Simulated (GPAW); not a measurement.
# Calculated records

```cif
data_gan
_symmetry_space_group_name_H-M 'P6_3mc'
_symmetry_Int_Tables_number 186
_cell_length_a 3.1800
_cell_length_b 3.1800
_cell_length_c 5.1660
_cell_angle_alpha 90.000
_cell_angle_beta 90.000
_cell_angle_gamma 120.000
_cell_volume 45.24
loop_
_atom_site_label
_atom_site_type_symbol
_atom_site_symmetry_multiplicity
_atom_site_Wyckoff_symbol
_atom_site_fract_x
_atom_site_fract_y
_atom_site_fract_z
_atom_site_occupancy
Ga1 Ga 2 b 0.66667 0.33333 0.50000 1
N1 N 2 b 0.66667 0.33333 0.87500 1
_calc_subject 'How GaN absorbs and reflects light'
_calc_method 'DFT, PBE, plane-wave PAW (GPAW data sets), scalar-relativistic, RPA, optical limit'
_calc_program 'GPAW 26.7.0'
_calc_settings 'response mesh 12×12×6, line width 0.15 eV, scissors 0.4 eV, local field cutoff 50 eV, cutoff 500 eV, RPA kernel'
_calc_cost '1 run, 9.6 s in all on 1 thread of Arm Neoverse V2, shared host (the runs of this entry)'
_calc_notes 'The database entry behind the starting cell differs from later determinations by our own check (about 0.3 % short, ideal inner coordinate). Excitons and phonon-assisted transitions are missing. Distinct maxima of Im ε, read by a parabola through the highest points, lie at 6.27 eV (6.5), 6.85 eV (7.4), 7.64 eV (6.5) and 8.33 eV (6.6) for E ∥ x.'
_calc_electronic_dielectric_constant_eps_infinity_mean_over_x_y_and_z_by_symmetry_where_fewer_were_run_rpa '5.35'
_calc_main_peak_of_im_epsilon_first_axis '6.85 eV'
```

[Machine, clock and banner lines and Python warnings are left out of the logs.]

[Logs are printed without paths, hosts, clocks, repeated set-up lines and the standing remarks that a program may print on its own settings, such as how far it seeks lower states.]

[Hosts, paths, dates, database ids (printed as entryN), source tags and the programs' standing remarks are cut or masked in the printed files.]
